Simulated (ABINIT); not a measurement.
Related calculations, starting from Mg2Si (Fm-3m).

```
Mg Si
1.0
     0.00000    3.17500    3.17500
     3.17500    0.00000    3.17500
     3.17500    3.17500    0.00000
Mg Si
2 1
Direct
  0.25000 0.25000 0.25000
  0.75000 0.75000 0.75000
  0.00000 0.00000 0.00000
```

The cell and positions come from the Crystallography Open Database and are kept as given unless a step says otherwise.

G0W0 on LDA (4×4×4 mesh, Godby-Needs plasmon pole), bands and screening cutoff raised together. Program: ABINIT 10.8.3.

| run | 1000 / bands | G0W0 gap (eV) |
| --- | --- | --- |
| 813 bands, screening to 390.5 eV | 1.23 | 0.738 |
| 552 bands, screening to 300.4 eV | 1.812 | 0.732 |
| 363 bands, screening to 225.3 eV | 2.755 | 0.724 |
| 157 bands, screening to 125.2 eV | 6.369 | 0.672 |

Question: Fit the values against 1000 / bands by a straight line and predict the withheld run, 242 bands, screening to 170.3 eV (1000 / bands = 4.132). How good is the prediction?

Least squares: the means are x = 3.041 and y = 0.716 eV; Σ(x − x̄)(y − ȳ) = -0.2083 and Σ(x − x̄)² = 15.95, so the slope is -0.01306.

G0W0: 0.756 −0.01306 x eV, with an r.m.s. residual of 0.002 eV. It predicts 0.702 eV; the run gave 0.707 eV, a miss of +0.005 eV, 8 % of the range of the series. The prediction is good.

The intercept estimates the gap at the basis limit on this mesh.

Limits: not at the basis limit; mesh may overstate the screening; coarse k mesh.

Measured cost of this study's runs, whether or not they are used above (ABINIT, LDA, Mg2Si, 3 atoms, cutoff 38 Ha), all on 4 MPI ranks of Arm Neoverse V1, shared host:

| run | k-mesh | bands | screening cutoff | frequencies | wall time |
| --- | --- | --- | --- | --- | --- |
| SCF | 6×6×6 | – | – | – | 11 s |
| states at fixed density | 4×4×4 | 1182 | – | – | 2.9 min |
| screening | 4×4×4 | 157 | 4.6 Ha | plasmon pole | 42 s |
| G0W0 self-energy | 4×4×4 | 157 | 4.6 Ha | plasmon pole | 16 s |
| screening | 4×4×4 | 242 | 6.3 Ha | plasmon pole | 2.2 min |
| G0W0 self-energy | 4×4×4 | 242 | 6.3 Ha | plasmon pole | 62 s |
| screening | 4×4×4 | 363 | 8.3 Ha | plasmon pole | 4.8 min |
| G0W0 self-energy | 4×4×4 | 363 | 8.3 Ha | plasmon pole | 3.5 min |
| screening | 4×4×4 | 552 | 11 Ha | plasmon pole | 13 min |
| G0W0 self-energy | 4×4×4 | 552 | 11 Ha | plasmon pole | 10 min |
| screening | 4×4×4 | 813 | 14.3 Ha | plasmon pole | 34 min |
| G0W0 self-energy | 4×4×4 | 813 | 14.3 Ha | plasmon pole | 34 min |

Each time is that of one step. Some steps read the files of earlier runs, which need not all be listed here.

[Paths, hosts, dates, memory and timing lines, banners, echoed tables and standing remarks are left out of the program output.]

[Logs are printed without paths, hosts, clocks, repeated set-up lines and the standing remarks that a program may print on its own settings, such as how far it seeks lower states.]

[Runs of the session that timed out or met a known fault of the program may be left out.]

[Hosts, paths, dates, database ids (printed as entryN), source tags and the programs' standing remarks are cut or masked in the printed files.]

[G0W0 gaps are taken among the corrected bands and points alone; a level outside them can change the order at an edge.]

[Where the unnamed code stands beside ABINIT at settings called matched, ABINIT's density can come from a denser mesh and the files from another edition; pairs whose starting gaps differed by over 0.03 eV were left out, so agreement reads better than it is.]
